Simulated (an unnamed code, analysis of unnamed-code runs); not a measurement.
**Reproducing a measured local vibrational mode: Li vacancy with H in LiTaO3**

Aim: the local vibrational mode of the Li vacancy with H in LiTaO3, to be set beside the measurement. Set-up: LDA, 80-site cell, LDA lattice, 420 eV, k: the single point 1/4 1/4 1/4. The model is a cell of 80 host atoms with 1 Li taken out and 1 H put in. The frequencies come from force constants among the defect atom and its neighbours, with the masses of the isotopes named. A local or semilocal functional is the cheapest first rung.

What was measured. O-H stretch, 1H: 3475 cm⁻¹, by FT-IR absorption (“Optical Properties of Mg, Fe, Co-Doped Near-Stoichiometric LiTaO3 Single Crystals”, 2012, pmc:5448910).

Program: the unnamed code. Level of theory: plane-wave PAW DFT, LDA; relaxation of all atoms of a defect supercell. Results are calculated unless marked as measured.

## Step 1: The starting structure

The cell holds 80 atoms: 15 Li, 16 Ta, 48 O and 1 H. Cell: a = 10.828 Å, b = 10.828 Å, c = 10.828 Å, α = 55.9°, β = 55.9°, γ = 55.9°. It derives from LiTaO3 (space group R3c). Nearest the centre at fractional (0.604, 0.606, 0.610): H80 at 1.01 Å, O37 at 1.98 Å, O56 at 2.02 Å, O65 at 2.03 Å, O60 at 2.20 Å, O39 at 2.21 Å, O68 at 2.24 Å, Ta3 at 2.90 Å.

The host's primitive cell comes from a first run (plane-wave PAW DFT, LDA; relaxation of the host's cell and atoms): vectors of 5.414, 5.414 and 5.414 Å. That is 10.15 Å³ an atom, 4.0 % under the diffraction cell's volume. The supercell is built on it.

## Step 2: Relaxation, charge 0

Every later number rests on the structure around the defect, so the atoms are relaxed at the host's lattice first.

File relax/input.yaml:

```yaml
relax:
  f_tol: 0.01
  max_steps: 80
  random_displacement: { amplitude: 0.02, seed: 977 }
crystal:
  lattice:
    - [5.07347772, 2.92917369, 9.10575844]
    - [-5.07347772, 2.92917369, 9.10575844]
    - [0.0, -5.85834748, 9.10575841]
  atoms:
    - { symbol: Li, position: [0.358167255, 0.358167255, 0.358167255] }
    - { symbol: Li, position: [0.108167255, 0.108167255, 0.108167255] }
    - { symbol: Ta, position: [0.500305139, 0.500305139, 0.500305139] }
    - { symbol: Ta, position: [0.250305139, 0.250305139, 0.250305139] }
    - { symbol: O, position: [0.13784868, 0.314723447, 0.44340548] }
    - { symbol: O, position: [0.314723447, 0.44340548, 0.13784868] }
    - { symbol: O, position: [0.44340548, 0.13784868, 0.314723447] }
    - { symbol: O, position: [0.19340548, 0.064723447, 0.38784868] }
    - { symbol: O, position: [0.38784868, 0.19340548, 0.064723447] }
    - { symbol: O, position: [0.064723447, 0.38784868, 0.19340548] }
    - { symbol: Li, position: [0.358167255, 0.358167255, 0.858167255] }
    - { symbol: Li, position: [0.108167255, 0.108167255, 0.608167255] }
    - { symbol: Ta, position: [0.500305139, 0.500305139, 1.000305139] }
    - { symbol: Ta, position: [0.250305139, 0.250305139, 0.750305139] }
    - { symbol: O, position: [0.13784868, 0.314723447, 0.94340548] }
    - { symbol: O, position: [0.314723447, 0.44340548, 0.63784868] }
    - { symbol: O, position: [0.44340548, 0.13784868, 0.814723447] }
    - { symbol: O, position: [0.19340548, 0.064723447, 0.88784868] }
    - { symbol: O, position: [0.38784868, 0.19340548, 0.564723447] }
    - { symbol: O, position: [0.064723447, 0.38784868, 0.69340548] }
    - { symbol: Li, position: [0.358167255, 0.858167255, 0.358167255] }
    - { symbol: Li, position: [0.108167255, 0.608167255, 0.108167255] }
    - { symbol: Ta, position: [0.500305139, 1.000305139, 0.500305139] }
    - { symbol: Ta, position: [0.250305139, 0.750305139, 0.250305139] }
    - { symbol: O, position: [0.13784868, 0.814723447, 0.44340548] }
    - { symbol: O, position: [0.314723447, 0.94340548, 0.13784868] }
    - { symbol: O, position: [0.44340548, 0.63784868, 0.314723447] }
    - { symbol: O, position: [0.19340548, 0.564723447, 0.38784868] }
    - { symbol: O, position: [0.38784868, 0.69340548, 0.064723447] }
    - { symbol: O, position: [0.064723447, 0.88784868, 0.19340548] }
    - { symbol: Li, position: [0.358167255, 0.858167255, 0.858167255] }
    - { symbol: Li, position: [0.108167255, 0.608167255, 0.608167255] }
    - { symbol: Ta, position: [0.500305139, 1.000305139, 1.000305139] }
    - { symbol: Ta, position: [0.250305139, 0.750305139, 0.750305139] }
    - { symbol: O, position: [0.13784868, 0.814723447, 0.94340548] }
    - { symbol: O, position: [0.314723447, 0.94340548, 0.63784868] }
    - { symbol: O, position: [0.44340548, 0.63784868, 0.814723447] }
    - { symbol: O, position: [0.19340548, 0.564723447, 0.88784868] }
    - { symbol: O, position: [0.38784868, 0.69340548, 0.564723447] }
    - { symbol: O, position: [0.064723447, 0.88784868, 0.69340548] }
    - { symbol: Li, position: [0.858167255, 0.358167255, 0.358167255] }
    - { symbol: Li, position: [0.608167255, 0.108167255, 0.108167255] }
    - { symbol: Ta, position: [1.000305139, 0.500305139, 0.500305139] }
    - { symbol: Ta, position: [0.750305139, 0.250305139, 0.250305139] }
    - { symbol: O, position: [0.63784868, 0.314723447, 0.44340548] }
    - { symbol: O, position: [0.814723447, 0.44340548, 0.13784868] }
    - { symbol: O, position: [0.94340548, 0.13784868, 0.314723447] }
    - { symbol: O, position: [0.69340548, 0.064723447, 0.38784868] }
    - { symbol: O, position: [0.88784868, 0.19340548, 0.064723447] }
    - { symbol: O, position: [0.564723447, 0.38784868, 0.19340548] }
    - { symbol: Li, position: [0.858167255, 0.358167255, 0.858167255] }
    - { symbol: Li, position: [0.608167255, 0.108167255, 0.608167255] }
    - { symbol: Ta, position: [1.000305139, 0.500305139, 1.000305139] }
    - { symbol: Ta, position: [0.750305139, 0.250305139, 0.750305139] }
    - { symbol: O, position: [0.63784868, 0.314723447, 0.94340548] }
    - { symbol: O, position: [0.814723447, 0.44340548, 0.63784868] }
    - { symbol: O, position: [0.94340548, 0.13784868, 0.814723447] }
    - { symbol: O, position: [0.69340548, 0.064723447, 0.88784868] }
    - { symbol: O, position: [0.88784868, 0.19340548, 0.564723447] }
    - { symbol: O, position: [0.564723447, 0.38784868, 0.69340548] }
    - { symbol: Li, position: [0.858167255, 0.858167255, 0.358167255] }
    - { symbol: Li, position: [0.608167255, 0.608167255, 0.108167255] }
    - { symbol: Ta, position: [1.000305139, 1.000305139, 0.500305139] }
    - { symbol: Ta, position: [0.750305139, 0.750305139, 0.250305139] }
    - { symbol: O, position: [0.63784868, 0.814723447, 0.44340548] }
    - { symbol: O, position: [0.814723447, 0.94340548, 0.13784868] }
    - { symbol: O, position: [0.94340548, 0.63784868, 0.314723447] }
    - { symbol: O, position: [0.69340548, 0.564723447, 0.38784868] }
    - { symbol: O, position: [0.88784868, 0.69340548, 0.064723447] }
    - { symbol: O, position: [0.564723447, 0.88784868, 0.19340548] }
    - { symbol: Li, position: [0.858167255, 0.858167255, 0.858167255] }
    - { symbol: Ta, position: [1.000305139, 1.000305139, 1.000305139] }
    - { symbol: Ta, position: [0.750305139, 0.750305139, 0.750305139] }
    - { symbol: O, position: [0.63784868, 0.814723447, 0.94340548] }
    - { symbol: O, position: [0.814723447, 0.94340548, 0.63784868] }
    - { symbol: O, position: [0.94340548, 0.63784868, 0.814723447] }
    - { symbol: O, position: [0.69340548, 0.564723447, 0.88784868] }
    - { symbol: O, position: [0.88784868, 0.69340548, 0.564723447] }
    - { symbol: O, position: [0.564723447, 0.88784868, 0.69340548] }
    - { symbol: H, position: [0.52548448, 0.62466368, 0.713576447] }
basis:
  ecutwfc: 420
  xc_grid: 2
hamiltonian:
  xc: lda
kpoints:
  mp_grid: { grid: [1, 1, 1], shift: [0.25, 0.25, 0.25] }
scf:
  occupations: { method: fermi_dirac, width: 0.01 }
  max_iter: 120
output:
  forces: true
checkpoint:
  write: "../relax.run"
  compress: false
  write_wavefunctions: true
  write_every: 100000
```

The run is started by

```
dft run input.yaml --threads 2 --pin off --max-ram 4710MiB --backend cpu --events-out ev --progress --plain --runs-dir out
```

Numbers of over 12 decimals in the logs are rounded to 6 here.

Output:

```text
[... repeated set-up lines and file paths are left out, and long positions are rounded to six places ...]
Engine: dft, aarch64-unknown-linux-gnu
Pseudopotentials: kind: paw
Pseudopotential: Li, paw, valence charge 3, recommended cutoff 420 eV (normal), Li.paw
Pseudopotential: Ta, paw, valence charge 13, recommended cutoff 420 eV (normal), Ta.paw
Pseudopotential: O, paw, valence charge 6, recommended cutoff 420 eV (normal), O.paw
Pseudopotential: H, paw, valence charge 1, recommended cutoff 420 eV (normal), H.paw
Functional definition: SPW92
  exchange = slater_x
  correlation = pw_c
Crystal: 80 atoms, lattice volume = 811.929 Å³
Basis set: ecut = 420 eV, 15781 PW (Γ), exchange–correlation on 150×150×150 points (8 copies of the dense FFT grid, shifted against one another)
Bands: 351, of which v1, the nominal top of the filled ones, is band 271 counted from 1 (270 counted from 0)
Symmetry: 1 space group operations
k-points: 1
Non-local potential: Li, projectors of the file, l = 0: 3, l = 1: 2, l = 2: 1
Non-local potential: Ta, projectors of the file, l = 0: 3, l = 1: 2, l = 2: 2, l = 3: 1
Non-local potential: O, projectors of the file, l = 0: 2, l = 1: 2, l = 2: 1
Non-local potential: H, projectors of the file, l = 0: 2, l = 1: 1
PAW form: soft (Blöchl's): semilocal exchange-correlation on the pseudo side does not see the compensation charge
PAW frozen core: Ta, regenerated for the run's functional, and the local potential with it (the file was generated under x = pbe(κ = 0.804, μ = 0.219515), c = pbe(β = 0.066725))
PAW frozen core: O, regenerated for the run's functional, and the local potential with it (the file was generated under x = pbe(κ = 0.804, μ = 0.219515), c = pbe(β = 0.066725))
PAW one-centre angular grid: Li, 110 points (default); XC on 64 Gauss nodes
PAW one-centre angular grid: Ta, 590 points (default); XC on 64 Gauss nodes
PAW one-centre angular grid: O, 110 points (default); XC on 64 Gauss nodes
PAW one-centre angular grid: H, 110 points (default); XC on 64 Gauss nodes
Initial density: superposition of atomic densities (neutral atoms: chi_scale 0, normalization atom), corrected by the library's trained network
Initial wavefunctions: pseudopotential atomic-orbital guess
Functional: x = slater, c = lda
SCF iter   1: F=—  HF=-184713.719968 eV  |F-HF|=—  |Δ(HF+E_count)|=         —  Δρ=1.98e-2  dr2=2.96e0  ethr=1.77e-3  ⟨swp⟩=6.0  Hψ=1446  notcnv=0  defer=5
preconditioner: auto → Resta (q_TF=auto, 2.551 Å⁻¹)  ε∞=5.2  [insulator: Δε(μ)=3.275 eV  Ē_g=12.474 eV  σ=0.010 eV  W_gap=1.00  n_scr=210 (ndim 8)  ℏωp=25.5 eV  f_vac=0.017  D(μ)=0.00/eV (n_scr^D=0)  ε∞_Penn≈5.2]
SCF iter   2: F=—  HF=-184712.994221 eV  |F-HF|=—  |Δ(HF+E_count)|=   7.26e-1  Δρ=5.99e-3  dr2=1.34e-1  ethr=5.46e-4  ⟨swp⟩=2.0  Hψ=550  notcnv=0  defer=75
SCF iter   3: F=—  HF=-184712.952435 eV  |F-HF|=—  |Δ(HF+E_count)|=   4.18e-2  Δρ=2.34e-3  dr2=2.40e-2  ethr=2.48e-5  ⟨swp⟩=2.0  Hψ=526  notcnv=0  defer=75
SCF iter   4: F=—  HF=-184712.943601 eV  |F-HF|=—  |Δ(HF+E_count)|=   8.83e-3  Δρ=7.05e-4  dr2=3.32e-3  ethr=4.43e-6  ⟨swp⟩=2.0  Hψ=536  notcnv=0  defer=75
SCF iter   5: F=—  HF=-184712.942969 eV  |F-HF|=—  |Δ(HF+E_count)|=   6.32e-4  Δρ=2.64e-4  dr2=5.39e-4  ethr=6.12e-7  ⟨swp⟩=2.0  Hψ=468  notcnv=0  defer=75
SCF iter   6: F=—  HF=-184712.942520 eV  |F-HF|=—  |Δ(HF+E_count)|=   4.49e-4  Δρ=6.39e-5  dr2=3.26e-5  ethr=9.95e-8  ⟨swp⟩=2.0  Hψ=426  notcnv=0  defer=75
SCF iter   7: F=—  HF=-184712.942520 eV  |F-HF|=—  |Δ(HF+E_count)|=   6.04e-7  Δρ=2.98e-5  dr2=6.94e-6  ethr=6.02e-9  ⟨swp⟩=3.0  Hψ=469  notcnv=0  defer=75
SCF iter   8: F=-184712.942519 eV  HF=-184712.942519 eV  |F-HF|=4.13e-7  |Δ(HF+E_count)|=   4.23e-7  Δρ=9.51e-6  dr2=7.07e-7  ethr=4.61e-10  ⟨swp⟩=4.0  Hψ=1072  notcnv=0
SCF 1 converged in 8 iterations: F = -184712.942519 eV  dr2 = 7.07e-7
  greatest PAW one-centre occupation: 1.000 electrons in one spin orbital (limit 2), on the Li atom at site 1 (counted from 0), in its partial waves of l = 0
relax step   1: F+E_penalty+E_count = -184712.94251882 eV  Δ(F+E_penalty+E_count) = +0.000e0 eV  max|allowed force component| = 3.752e0 eV/Å  Δτ_max = 0.0000 Å  (8 SCF iters, dr2 threshold 2.50e-6 eV, accepted)
[... the SCF cycles and remarks between the steps are left out from here to the last step ...]
relax step   2: F+E_penalty+E_count = -184713.88068148 eV  Δ(F+E_penalty+E_count) = -9.382e-1 eV  max|allowed force component| = 8.472e-1 eV/Å  Δτ_max = 0.1695 Å  (6 SCF iters, dr2 threshold 1.00e-4 eV, accepted)
relax step   3: F+E_penalty+E_count = -184713.96821464 eV  Δ(F+E_penalty+E_count) = -8.753e-2 eV  max|allowed force component| = 5.036e-1 eV/Å  Δτ_max = 0.1209 Å  (5 SCF iters, dr2 threshold 4.49e-5 eV, accepted)
relax step   4: F+E_penalty+E_count = -184714.00509241 eV  Δ(F+E_penalty+E_count) = -3.688e-2 eV  max|allowed force component| = 3.416e-1 eV/Å  Δτ_max = 0.0294 Å  (5 SCF iters, dr2 threshold 1.59e-5 eV, accepted)
relax step   5: F+E_penalty+E_count = -184714.02410196 eV  Δ(F+E_penalty+E_count) = -1.901e-2 eV  max|allowed force component| = 1.063e-1 eV/Å  Δτ_max = 0.0272 Å  (5 SCF iters, dr2 threshold 4.12e-5 eV, accepted)
relax step   6: F+E_penalty+E_count = -184714.01766846 eV  Δ(F+E_penalty+E_count) = +6.433e-3 eV  max|allowed force component| = 1.247e-1 eV/Å  Δτ_max = 0.0914 Å  (7 SCF iters, dr2 threshold 1.10e-6 eV, rejected (line search))
relax step   7: F+E_penalty+E_count = -184714.02803283 eV  Δ(F+E_penalty+E_count) = -3.931e-3 eV  max|allowed force component| = 8.030e-2 eV/Å  Δτ_max = 0.0457 Å  (9 SCF iters, accepted)
relax step   8: F+E_penalty+E_count = -184714.02979480 eV  Δ(F+E_penalty+E_count) = -1.762e-3 eV  max|allowed force component| = 2.482e-2 eV/Å  Δτ_max = 0.0444 Å  (7 SCF iters, dr2 threshold 6.25e-7 eV, accepted)
SCF iter   1: F=—  HF=-184714.030674 eV  |F-HF|=—  |Δ(HF+E_count)|=         —  Δρ=3.07e-4  dr2=7.46e-4  ethr=7.24e-7  ⟨swp⟩=4.0  Hψ=825  notcnv=0  defer=75
SCF iter   2: F=—  HF=-184714.030523 eV  |F-HF|=—  |Δ(HF+E_count)|=   1.51e-4  Δρ=1.63e-4  dr2=1.81e-4  ethr=1.38e-7  ⟨swp⟩=1.0  Hψ=404  notcnv=0  defer=75
SCF iter   3: F=—  HF=-184714.030453 eV  |F-HF|=—  |Δ(HF+E_count)|=   7.05e-5  Δρ=8.30e-5  dr2=6.98e-5  ethr=3.34e-8  ⟨swp⟩=2.0  Hψ=428  notcnv=0  defer=75
SCF iter   4: F=—  HF=-184714.030074 eV  |F-HF|=—  |Δ(HF+E_count)|=   3.78e-4  Δρ=1.80e-5  dr2=3.14e-6  ethr=1.29e-8  ⟨swp⟩=2.0  Hψ=415  notcnv=0  defer=75
SCF iter   5: F=—  HF=-184714.030074 eV  |F-HF|=—  |Δ(HF+E_count)|=   6.03e-7  Δρ=7.26e-6  dr2=3.72e-7  ethr=5.80e-10  ⟨swp⟩=2.0  Hψ=529  notcnv=0  defer=75
SCF iter   6: F=—  HF=-184714.030074 eV  |F-HF|=—  |Δ(HF+E_count)|=   2.78e-8  Δρ=4.45e-6  dr2=1.40e-7  ethr=1.85e-11  ⟨swp⟩=4.0  Hψ=1038  notcnv=0
SCF iter   7: F=-184714.030074 eV  HF=-184714.030074 eV  |F-HF|=1.86e-9  |Δ(HF+E_count)|=   2.33e-8  Δρ=9.19e-7  dr2=7.48e-9  ethr=1.85e-11  ⟨swp⟩=4.0  Hψ=948  notcnv=0
SCF 9 converged in 7 iterations: F = -184714.030074 eV  dr2 = 7.48e-9
relax step   9: F+E_penalty+E_count = -184714.03007365 eV  Δ(F+E_penalty+E_count) = -2.788e-4 eV  max|allowed force component| = 9.034e-3 eV/Å  Δτ_max = 0.0053 Å  (7 SCF iters, accepted)
NSCF: frozen V_eff on 1 k-points
the band table was solved once a step of the walk had ended and its energy, with any forces and stress, was formed, with the checks that follow a solve (1436 applications of the Hamiltonian). They found nothing against the state; [...]
SCF converged after 7 iterations
Free energy (F): -184714.030074 eV
Harris-Foulkes:  -184714.030074 eV  (|F-HF|=1.86e-9)
Internal energy: -184714.030074 eV  (E = F + TS)
E sigma→0 (E₀):  -184714.030074 eV
Fermi energy:    9.757951 eV
--- Per-component energies (eV) ---
  E_band       = -4550.980914
  E_kinetic    = 14576.355451
  E_local      = -31198.787607  (includes V_loc(G=0)·N_el)
  E_nonlocal   = 2233.917588
  E_hartree    = 10823.453146
  E_xc         = -7118.822019
  E_vxc        = -7960.786780  (∫ρ·V_xc dr)
  E_paw        = -137741.327748  (= ΣΔE_a)
  E_vpaw       = -3848.710042  (= ΣTr[D̂ρ^β])
  E_aug_tail   = 0.123737  (compensation charges beyond the density's cutoff)
  E_ewald      = -36297.737297
  E_core_change = 8.794676  (= ΣΔE_core)
  E_smearing   = -0.000000  (= −TS)
  E_closure    = 0.000000  (closes the sum)
  Σ components = -184714.030074   (vs F -184714.030074, Δ=0.00e0)
--- Forces (eV/Å), atoms counted from 1 ---
  atom   1  Li    -0.00077064    -0.00017693     0.00083867
  atom   2  Li    -0.00164294     0.00082802    -0.00118336
  [... 10 atoms left out ...]
  atom  13  Ta    -0.00559727    -0.00543774     0.00429998
  [... 20 atoms left out ...]
  atom  34  Ta    -0.00073279     0.00729989     0.00519892
  [... 1 atom left out ...]
  atom  36  O      0.00166587    -0.00492082    -0.00519123
  atom  37  O     -0.00571616    -0.00713498    -0.00027130
  [... 1 atom left out ...]
  atom  39  O      0.00144140    -0.00266023     0.00103406
  [... 16 atoms left out ...]
  atom  56  O      0.00238404    -0.00499194    -0.00742208
  [... 3 atoms left out ...]
  atom  60  O      0.00903414    -0.00288225     0.00515883
  [... 4 atoms left out ...]
  atom  65  O      0.00295059     0.00661544    -0.00632293
  [... 2 atoms left out ...]
  atom  68  O     -0.00143956     0.00312181     0.00284857
  [... 11 atoms left out ...]
  atom  80  H      0.00538164     0.00804889    -0.00252587
  max |Σ_I F_I| component: 5.78e-6 eV/Å
--- Band table (eV) ---
  k-point 0: bands = ["-59.0948", "-59.0167", "-58.9970", "-58.9743", [... 343 left out ...] "18.3610", "18.4096", "18.4292", "18.4829"]
--- Relaxed structure (9 steps of the walk, 8 accepted, 0 SCFs on fresh bases) ---
  F+E_penalty+E_count = -184714.03007365 eV   max|allowed force component| = 9.034e-3 eV/Å
  atoms:
    - { symbol: Li, position: [0.352227, 0.355528, 0.368022] }
    - { symbol: Li, position: [0.112107, 0.106631, 0.104213] }
    [... 10 atoms left out ...]
    - { symbol: Ta, position: [0.502129, 0.490592, 1.015586] }
    [... 20 atoms left out ...]
    - { symbol: Ta, position: [0.245858, 0.753774, 0.745866] }
    [... 1 atom left out ...]
    - { symbol: O, position: [0.314582, 0.942913, 0.636222] }
    - { symbol: O, position: [0.454843, 0.636140, 0.806003] }
    [... 1 atom left out ...]
    - { symbol: O, position: [0.381543, 0.695825, 0.563507] }
    [... 16 atoms left out ...]
    - { symbol: O, position: [0.817526, 0.438383, 0.643112] }
    [... 3 atoms left out ...]
    - { symbol: O, position: [0.561080, 0.383409, 0.695820] }
    [... 4 atoms left out ...]
    - { symbol: O, position: [0.639957, 0.820448, 0.437987] }
    [... 2 atoms left out ...]
    - { symbol: O, position: [0.694925, 0.561254, 0.382806] }
    [... 11 atoms left out ...]
    - { symbol: H, position: [0.552604, 0.626231, 0.710077] }
```

Elapsed: 4.3 min, on 2 threads of Arm Neoverse V1, shared host; peak memory 1.8 GiB; 8.4 min of CPU time.

[end of part 1 of 2]

[Logs are printed without paths, hosts, clocks, repeated set-up lines and the standing remarks that a program may print on its own settings, such as how far it seeks lower states.]

[Hosts, paths, dates, database ids (printed as entryN), source tags and the programs' standing remarks are cut or masked in the printed files.]

[For some hosts the program warned that the k-mesh of the response run may be too coarse for force constants and the static dielectric constant; such warnings are not shown here.]
